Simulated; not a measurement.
# InP: band edges against volume, part 3 of 4

How does the volume move the gap of InP?

DFT LDA, scalar-relativistic, plane waves, PAW.

So far, gap on the ground-state mesh (eV): step 2 (the cell as tabulated) 0.482; step 4 (band mesh and path, band mesh 14×14×14, V/V0 1.06) 0.166; step 5 (curvature at the band edges, V/V0 1.06) 0.166; step 8 (curvature at the band edges, V/V0 1.03) 0.322; step 11 (curvature at the band edges, V/V0 0.97) 0.647.

The database entry behind the starting cell differs from later determinations by our own check (0.1 to 0.3 % short, probably kX units), so it need not match the best structure at ambient conditions.

## (13) Band mesh and path, band mesh 14×14×14, V/V0 0.94

The input, input.yaml:

```yaml
crystal:
  lattice:
    - [0.0, 2.8706770916, 2.8706770916]
    - [2.8706770916, 0.0, 2.8706770916]
    - [2.8706770916, 2.8706770916, 0.0]
  atoms:
    - { symbol: In, position: [0.0, 0.0, 0.0] }
    - { symbol: P, position: [0.75, 0.75, 0.75] }
kpoints:
  mp_grid: { grid: [10, 10, 10] }
  band_path:
    path:
      - [[0.0, 0.0, 0.0], [-0.5, -0.5, 0.0], [-0.375, -0.375, 0.25]]
      - [[-0.375, 0.0, 0.375], [0.0, 0.0, 0.0], [0.0, 0.0, 0.5], [-0.5, -0.25, 0.25], [-0.5, -0.5, 0.0]]
    npoints: 8
hamiltonian:
  xc: lda
scf:
  occupations: { method: gaussian, width: 0.01 }
  n_extra_bands: 8
output:
  eigenvalues: true
  boltztrap: { nscf_kmesh: [14, 14, 14] }
checkpoint:
  read: start.run
  write: ck
  compress: false
  write_wavefunctions: false
  write_every: 100000
```

The run is started by

```sh
dft run input.yaml --threads 4 --pin off --max-ram 8192MiB --backend cpu --events-out ev --progress --plain --runs-dir out
```

Numbers of over 12 decimals in the logs are rounded to 6 here.

Log:

```text
[...]
Crystal: 2 atoms, lattice volume = 47.313 Å³
Basis set: ecut = 420 eV, 941 PW (Γ)
Bands: 17, of which v1, the nominal top of the filled ones, is band 9 counted from 1 (8 counted from 0)
Symmetry: 24 space group operations
[...]
k-points: 47 of 1000 (time reversal used)
[...]
--- Band table (eV; the first three rows and the last of 47) ---
  k-point 0: bands = [... 5 lower, -4.4453, 7.5579, 7.5579, 7.5579, 8.3744, 11.5064, 11.5064, 11.5064, ... 4 higher]
  k-point 1: bands = [... 5 lower, -4.3173, 6.3560, 7.4155, 7.4155, 9.1376, 11.6036, 11.7123, 11.7123, ... 4 higher]
  k-point 2: bands = [... 5 lower, -3.9492, 4.7146, 7.0975, 7.0975, 9.4009, 12.1165, 12.1165, 12.3240, ... 4 higher]
  k-point 46: bands = [... 5 lower, -1.6363, 1.5476, 4.3445, 4.3461, 11.2186, 11.6371, 13.7121, 14.0699, ... 4 higher]
[key lines of the parts left out:]
SCF converged after 3 iterations
Free energy (F): -6183.530185 eV
Fermi energy:    7.966194 eV
```

Elapsed: 1.3 s, on 4 threads of Intel Xeon 6975P-C (Granite Rapids), shared host; peak memory 0.49 GiB.

Electronic bands along the path, in eV, zero at the Fermi level of the run; v1 is the highest filled band, c1 the lowest empty one:

```
    point     v3     v2     v1    c1    c2    c3    c4
        Γ  -0.41  -0.41  -0.41  0.41  3.54  3.54  3.54
  halfway  -3.87  -1.99  -1.99  1.85  2.74  6.00  6.00
        X  -6.56  -2.99  -2.99  1.09  1.69  8.97  9.42
  halfway  -6.52  -3.47  -2.88  1.40  2.34  8.10  8.41
        U  -6.41  -4.09  -2.57  1.76  3.98  7.13  7.15
jump to K  -6.41  -4.09  -2.57  1.76  3.98  7.13  7.15
  halfway  -4.40  -2.66  -1.05  2.49  4.22  4.51  4.70
        Γ  -0.41  -0.41  -0.41  0.41  3.54  3.54  3.54
  halfway  -4.06  -1.04  -1.04  1.37  4.29  4.29  4.92
        L  -6.59  -1.50  -1.50  1.05  4.29  4.29  6.60
  halfway  -6.36  -3.38  -2.24  2.80  3.59  5.48  6.85
        W  -6.40  -3.68  -3.68  3.77  4.10  5.14  5.63
  halfway  -6.49  -3.37  -3.35  2.08  2.61  7.32  7.38
        X  -6.56  -2.99  -2.99  1.09  1.69  8.97  9.42
```

The electronic bands as a text plot (rows in eV, shown from -6.6 to 3.5 only):

```
    3.3 |++                        +++++               ++  ++
    2.9 |  ++ ++        +                             +     +
    2.5 |    +  ++     +    +++++                    +       +
    2.1 |  ++     +        +     ++                          +++
    1.6 |     ++++ ++++ +++        ++      +        +         + +
    1.2 | +       ++++++             +   ++ ++++++++           ++
    0.8 |                               +
    0.4 |+                            ++
    0.0 |
   -0.5 |**                        ********
   -0.9 | ***                   ***     *  **
   -1.3 |    *                **   ***       *****
   -1.7 |                   **   **               ****
   -2.2 |  ** **           *       **    **         * *
   -2.6 |       ***      **     *                      *
   -3.0 |    *     ******                  *         *  *      **
   -3.4 |              *      ** **                   *  *  ***
   -3.8 |     **        **  **                         *****
   -4.3 |                 **    *           *
   -4.7 |       **
   -5.1 |                     **             **
   -5.5 |         *
   -6.0 |                   **                 *
   -6.4 |          *********                    *****************
         Γ           X  U|K            Γ         L        W     X
```

The path shows a direct gap of 0.82 eV (valence top at Γ, conduction bottom at Γ).

## (14) Curvature at the band edges, V/V0 0.94

input.yaml, the sections that differ from step 13:

```yaml
kpoints:
  mp_grid: { grid: [10, 10, 10] }
output:
  eigenvalues: true
  eigenstates:
    kpoints:
      - [0.0, 0.0, 0.0]
      - [0.0, 0.00365506, 0.00365506]
      - [0.00365506, 0.0, 0.00365506]
      - [0.00365506, 0.00365506, 0.0]
      - [0.002584517, 0.002584517, 0.005169035]
      - [-0.002584517, 0.002584517, 0.0]
      - [0.002584517, 0.005169035, 0.002584517]
      - [-0.002584517, 0.0, 0.002584517]
      [... 204 more points cut here ...]
# crystal, hamiltonian, scf, checkpoint: as in step 13
```

Log:

```text
[...]
Crystal: 2 atoms, lattice volume = 47.313 Å³
Basis set: ecut = 420 eV, 941 PW (Γ)
Bands: 17, of which v1, the nominal top of the filled ones, is band 9 counted from 1 (8 counted from 0)
Symmetry: 24 space group operations
[...]
k-points: 47 of 1000 (time reversal used)
[...]
--- Band table (eV; the first three rows and the last of 47) ---
  k-point 0: bands = [... 5 lower, -4.4453, 7.5579, 7.5579, 7.5579, 8.3744, 11.5064, 11.5064, 11.5064, ... 4 higher]
  k-point 1: bands = [... 5 lower, -4.3173, 6.3560, 7.4155, 7.4155, 9.1376, 11.6036, 11.7123, 11.7123, ... 4 higher]
  k-point 2: bands = [... 5 lower, -3.9492, 4.7146, 7.0975, 7.0975, 9.4009, 12.1165, 12.1165, 12.3240, ... 4 higher]
  k-point 46: bands = [... 5 lower, -1.6363, 1.5476, 4.3445, 4.3461, 11.2186, 11.6371, 13.7121, 14.0699, ... 4 higher]
[key lines of the parts left out:]
SCF converged after 3 iterations
Free energy (F): -6183.530185 eV
Fermi energy:    7.966194 eV
```

It took 1.7 s on 4 threads; peak memory 0.5 GiB; 5.9 s of CPU time.

At V/V0 = 0.94 the gap is 0.82 eV, from Γ to Γ, against 0.65 eV (Γ to Γ) at 0.97.

## (15) Another volume, V/V0 0.9

The next volume of the series.

The cell differs from the one that the last finished run ended in (a 4.060 → 4.001 Å, b 4.060 → 4.001 Å, c 4.060 → 4.001 Å).

The input, input.yaml:

```yaml
crystal:
  lattice:
    - [0.0, 2.8293666416, 2.8293666416]
    - [2.8293666416, 0.0, 2.8293666416]
    - [2.8293666416, 2.8293666416, 0.0]
  atoms:
    - { symbol: In, position: [0.0, 0.0, 0.0] }
    - { symbol: P, position: [0.75, 0.75, 0.75] }
kpoints:
  mp_grid: { grid: [10, 10, 10] }
hamiltonian:
  xc: lda
scf:
  occupations: { method: gaussian, width: 0.02 }
output:
  forces: true
  stress: true
  eigenvalues: true
```

Log:

```text
[...]
Crystal: 2 atoms, lattice volume = 45.300 Å³
Basis set: ecut = 420 eV, 893 PW (Γ)
Bands: 13, of which v1, the nominal top of the filled ones, is band 9 counted from 1 (8 counted from 0)
Symmetry: 24 space group operations
[...]
k-points: 47 of 1000 (time reversal used)
[...]
--- Band table (eV; the first three rows and the last of 47) ---
  k-point 0: bands = [... 5 lower, -4.1724, 8.1680, 8.1680, 8.1680, 9.2152, 12.0988, 12.0988, 12.0988]
  k-point 1: bands = [... 5 lower, -4.0349, 6.9753, 8.0141, 8.0141, 9.9250, 12.2277, 12.3170, 12.3170]
  k-point 2: bands = [... 5 lower, -3.6406, 5.2641, 7.6734, 7.6734, 10.1398, 12.7395, 12.7395, 13.0276]
  k-point 46: bands = [... 5 lower, -1.1282, 1.9545, 4.7380, 4.7552, 11.8199, 12.3470, 14.4228, 14.7373]
[key lines of the parts left out:]
SCF converged after 6 iterations
Free energy (F): -6183.461103 eV
Fermi energy:    8.691794 eV
P = ⅓ Tr σ = 7.6530 GPa (76.530 kbar)
```

Wall time 0.5 s (4 threads); peak memory 0.49 GiB.

The run ends at a pressure of 7.65 GPa.

## (16) Bands over the whole zone, band mesh 14×14×14, V/V0 0.9

input.yaml, the sections that differ from step 15:

```yaml
kpoints:
  mp_grid: { grid: [10, 10, 10] }
  band_path:
    path:
      - [[0.0, 0.0, 0.0], [-0.5, -0.5, 0.0], [-0.375, -0.375, 0.25]]
      - [[-0.375, 0.0, 0.375], [0.0, 0.0, 0.0], [0.0, 0.0, 0.5], [-0.5, -0.25, 0.25], [-0.5, -0.5, 0.0]]
    npoints: 8
scf:
  occupations: { method: gaussian, width: 0.01 }
  n_extra_bands: 8
output:
  eigenvalues: true
  boltztrap: { nscf_kmesh: [14, 14, 14] }
checkpoint:
  read: start.run
  write: ck
  compress: false
  write_wavefunctions: false
  write_every: 100000
# crystal, hamiltonian: as in step 15
```

Log:

```text
[...]
Crystal: 2 atoms, lattice volume = 45.300 Å³
Basis set: ecut = 420 eV, 893 PW (Γ)
Bands: 17, of which v1, the nominal top of the filled ones, is band 9 counted from 1 (8 counted from 0)
Symmetry: 24 space group operations
[...]
k-points: 47 of 1000 (time reversal used)
[...]
--- Band table (eV; the first three rows and the last of 47) ---
  k-point 0: bands = [... 5 lower, -4.1724, 8.1680, 8.1680, 8.1680, 9.2151, 12.0988, 12.0988, 12.0988, ... 4 higher]
  k-point 1: bands = [... 5 lower, -4.0349, 6.9753, 8.0141, 8.0141, 9.9250, 12.2277, 12.3170, 12.3170, ... 4 higher]
  k-point 2: bands = [... 5 lower, -3.6406, 5.2641, 7.6734, 7.6734, 10.1398, 12.7395, 12.7395, 13.0276, ... 4 higher]
  k-point 46: bands = [... 5 lower, -1.1282, 1.9545, 4.7380, 4.7552, 11.8198, 12.3470, 14.4228, 14.7373, ... 4 higher]
[key lines of the parts left out:]
SCF converged after 3 iterations
Free energy (F): -6183.461103 eV
Fermi energy:    8.691617 eV
```

Wall time 1.3 s (4 threads); peak memory 0.49 GiB; 4.2 s of CPU time.

Electronic bands along the path, in eV, zero at the Fermi level of the run; v1 is the highest filled band, c1 the lowest empty one:

```
    point     v3     v2     v1    c1    c2    c3    c4
        Γ  -0.52  -0.52  -0.52  0.52  3.41  3.41  3.41
  halfway  -4.02  -2.21  -2.21  1.68  2.72  5.99  5.99
        X  -6.89  -3.27  -3.27  0.89  1.55  9.15  9.59
  halfway  -6.85  -3.78  -3.15  1.22  2.23  8.19  8.45
        U  -6.73  -4.44  -2.82  1.60  3.93  7.13  7.14
jump to K  -6.73  -4.44  -2.82  1.60  3.93  7.13  7.14
  halfway  -4.61  -2.93  -1.21  2.53  4.16  4.42  4.61
        Γ  -0.52  -0.52  -0.52  0.52  3.41  3.41  3.41
  halfway  -4.27  -1.20  -1.20  1.37  4.20  4.20  4.93
        L  -6.97  -1.68  -1.68  1.03  4.17  4.17  6.54
  halfway  -6.71  -3.66  -2.48  2.80  3.44  5.45  6.86
        W  -6.72  -4.01  -4.00  3.66  4.15  5.12  5.50
  halfway  -6.81  -3.68  -3.66  1.93  2.52  7.35  7.43
        X  -6.89  -3.27  -3.27  0.89  1.55  9.15  9.59
```

The electronic bands as a text plot (rows in eV, shown from -7.0 to 3.4 only):

```
    3.2 |++                          +++               ++
    2.8 |  +++++        +     ++                      +     +
    2.3 |    +  ++     +    ++  +++                  +       ++
    1.9 |  ++     +   +    +       ++               +        + +
    1.5 |     ++++ +++  +++              ++++     ++          + +
    1.0 | +       ++++++             +  +    +++++             ++
    0.6 |+                            ++
    0.2 |
   -0.3 |
   -0.7 |**                      **********
   -1.1 | ***                   *  ***  *  **
   -1.6 |    *                **             *******
   -2.0 |  ** **            **   **      **       ****
   -2.4 |                  *       **               * *
   -2.9 |    *  ***      **     *                      *
   -3.3 |          ******                  *         *  *      **
   -3.7 |              *      ** **                   *  *  ***
   -4.2 |     **        **  **              *          *****
   -4.6 |                 **    *
   -5.0 |       **
   -5.5 |                     **             **
   -5.9 |         *
   -6.3 |                  ***                 *
   -6.8 |          ********                     *****************
         Γ           X  U|K            Γ         L        W     X
```

The path shows a direct gap of 1.05 eV (valence top at Γ, conduction bottom at Γ).

## (17) Effective masses, V/V0 0.9

input.yaml, the sections that differ from step 16:

```yaml
kpoints:
  mp_grid: { grid: [10, 10, 10] }
output:
  eigenvalues: true
  eigenstates:
    kpoints:
      - [0.0, 0.0, 0.0]
      - [0.0, 0.003602461, 0.003602461]
      - [0.003602461, 0.0, 0.003602461]
      - [0.003602461, 0.003602461, 0.0]
      - [0.002547325, 0.002547325, 0.00509465]
      - [-0.002547325, 0.002547325, 0.0]
      - [0.002547325, 0.00509465, 0.002547325]
      - [-0.002547325, 0.0, 0.002547325]
      [... 204 more points cut here ...]
# crystal, hamiltonian, scf, checkpoint: as in step 16
```

Log:

```text
[...]
Crystal: 2 atoms, lattice volume = 45.300 Å³
Basis set: ecut = 420 eV, 893 PW (Γ)
Bands: 17, of which v1, the nominal top of the filled ones, is band 9 counted from 1 (8 counted from 0)
Symmetry: 24 space group operations
[...]
k-points: 47 of 1000 (time reversal used)
[...]
--- Band table (eV; the first three rows and the last of 47) ---
  k-point 0: bands = [... 5 lower, -4.1724, 8.1680, 8.1680, 8.1680, 9.2151, 12.0988, 12.0988, 12.0988, ... 4 higher]
  k-point 1: bands = [... 5 lower, -4.0349, 6.9753, 8.0141, 8.0141, 9.9250, 12.2277, 12.3170, 12.3170, ... 4 higher]
  k-point 2: bands = [... 5 lower, -3.6406, 5.2641, 7.6734, 7.6734, 10.1398, 12.7395, 12.7395, 13.0276, ... 4 higher]
  k-point 46: bands = [... 5 lower, -1.1282, 1.9545, 4.7380, 4.7552, 11.8198, 12.3470, 14.4228, 14.7373, ... 4 higher]
[key lines of the parts left out:]
SCF converged after 3 iterations
Free energy (F): -6183.461103 eV
Fermi energy:    8.691617 eV
```

It took 1.6 s on 4 threads; peak memory 0.49 GiB; 5.7 s of CPU time.

Principal masses from central differences at 0.008 and 0.03 1/Å; none where several bands meet, where no mass tensor could be fitted or where the gap at the point is too small for a parabola. Band extrema:

```
      band  point  k1    k2    k3  valleys in the zone  degeneracy  E - E_VBM (eV)  direct gap there (eV)  m1 (m_e)  m2 (m_e)  m3 (m_e)  DOS mass of one valley (m_e)  conductivity mass (m_e)  non-parabolicity (1/eV)
conduction      Γ   0     0     0                    1           1           1.047                  1.047    0.0781    0.0781    0.0781                        0.0781                   0.0781                      1.1
conduction      X   0  -0.5  -0.5                    3           1           1.411                  4.155     0.244     0.244      2.13                         0.502                    0.346                        -
conduction      L   0     0  -0.5                    4           1           1.557                  2.717     0.139     0.139      2.22                          0.35                    0.202                        -
   valence      Γ   0     0     0                    1           3               0                  1.047         -         -         -                             -                        -                        -
```

At V/V0 = 0.9 the gap is 1.05 eV, from Γ to Γ, against 0.82 eV (Γ to Γ) at 0.94.

## (18) Another volume, V/V0 0.85

The next volume of the series.

The cell differs from the one that the last finished run ended in (a 4.001 → 3.926 Å, b 4.001 → 3.926 Å, c 4.001 → 3.926 Å).

The input, input.yaml:

```yaml
crystal:
  lattice:
    - [0.0, 2.7759695691, 2.7759695691]
    - [2.7759695691, 0.0, 2.7759695691]
    - [2.7759695691, 2.7759695691, 0.0]
  atoms:
    - { symbol: In, position: [0.0, 0.0, 0.0] }
    - { symbol: P, position: [0.75, 0.75, 0.75] }
kpoints:
  mp_grid: { grid: [10, 10, 10] }
hamiltonian:
  xc: lda
scf:
  occupations: { method: gaussian, width: 0.02 }
output:
  forces: true
  stress: true
  eigenvalues: true
  write_density: true
  write_potential: true
  elf: true
  volumetric_format: npy
```

Log:

```text
[...]
Crystal: 2 atoms, lattice volume = 42.783 Å³
Basis set: ecut = 420 eV, 869 PW (Γ)
Bands: 13, of which v1, the nominal top of the filled ones, is band 9 counted from 1 (8 counted from 0)
Symmetry: 24 space group operations
[...]
k-points: 47 of 1000 (time reversal used)
[...]
--- Band table (eV; the first three rows and the last of 47) ---
  k-point 0: bands = [... 5 lower, -3.7970, 9.0182, 9.0182, 9.0182, 10.3598, 12.9112, 12.9112, 12.9112]
  k-point 1: bands = [... 5 lower, -3.6457, 7.8242, 8.8478, 8.8478, 11.0041, 13.0895, 13.1469, 13.1469]
  k-point 2: bands = [... 5 lower, -3.2145, 6.0200, 8.4746, 8.4746, 11.1476, 13.5947, 13.5947, 13.9992]
  k-point 46: bands = [... 5 lower, -0.4226, 2.5180, 5.2800, 5.3264, 12.6485, 13.3056, 15.3897, 15.6648]
[key lines of the parts left out:]
SCF converged after 6 iterations
Free energy (F): -6183.290609 eV
Fermi energy:    9.664821 eV
P = ⅓ Tr σ = 14.3755 GPa (143.755 kbar)
```

It took 0.59 s on 4 threads; peak memory 0.48 GiB; 1.8 s of CPU time.

The run ends at a pressure of 14.38 GPa.

## (19) Bands over the whole zone, band mesh 16×16×16, V/V0 0.85

input.yaml, the sections that differ from step 18:

```yaml
kpoints:
  mp_grid: { grid: [10, 10, 10] }
  band_path:
    path:
      - [[0.0, 0.0, 0.0], [-0.5, -0.5, 0.0], [-0.375, -0.375, 0.25]]
      - [[-0.375, 0.0, 0.375], [0.0, 0.0, 0.0], [0.0, 0.0, 0.5], [-0.5, -0.25, 0.25], [-0.5, -0.5, 0.0]]
    npoints: 8
scf:
  occupations: { method: gaussian, width: 0.01 }
  n_extra_bands: 8
output:
  eigenvalues: true
  boltztrap: { nscf_kmesh: [16, 16, 16] }
checkpoint:
  read: start.run
  write: ck
  compress: false
  write_wavefunctions: false
  write_every: 100000
# crystal, hamiltonian: as in step 18
```

Log:

```text
[...]
Crystal: 2 atoms, lattice volume = 42.783 Å³
Basis set: ecut = 420 eV, 869 PW (Γ)
Bands: 17, of which v1, the nominal top of the filled ones, is band 9 counted from 1 (8 counted from 0)
Symmetry: 24 space group operations
[...]
k-points: 47 of 1000 (time reversal used)
[...]
--- Band table (eV; the first three rows and the last of 47) ---
  k-point 0: bands = [... 5 lower, -3.7970, 9.0182, 9.0182, 9.0182, 10.3598, 12.9112, 12.9112, 12.9112, ... 4 higher]
  k-point 1: bands = [... 5 lower, -3.6458, 7.8242, 8.8478, 8.8478, 11.0041, 13.0895, 13.1469, 13.1469, ... 4 higher]
  k-point 2: bands = [... 5 lower, -3.2145, 6.0200, 8.4746, 8.4746, 11.1475, 13.5946, 13.5946, 13.9992, ... 4 higher]
  k-point 46: bands = [... 5 lower, -0.4226, 2.5180, 5.2800, 5.3264, 12.6484, 13.3056, 15.3897, 15.6648, ... 4 higher]
[key lines of the parts left out:]
SCF converged after 3 iterations
Free energy (F): -6183.290609 eV
Fermi energy:    9.664803 eV
```

Run time: 1.4 s. Hardware: 4 threads; peak memory 0.49 GiB; 5 s of CPU time.

(Continued in part 4 of 4.)

[Launcher and loader lines and one remark on files are left out of these logs.]

[Logs are printed without paths, hosts, clocks, repeated set-up lines and the standing remarks that a program may print on its own settings, such as how far it seeks lower states.]

[Hosts, paths, dates, database ids (printed as entryN), source tags and the programs' standing remarks are cut or masked in the printed files.]
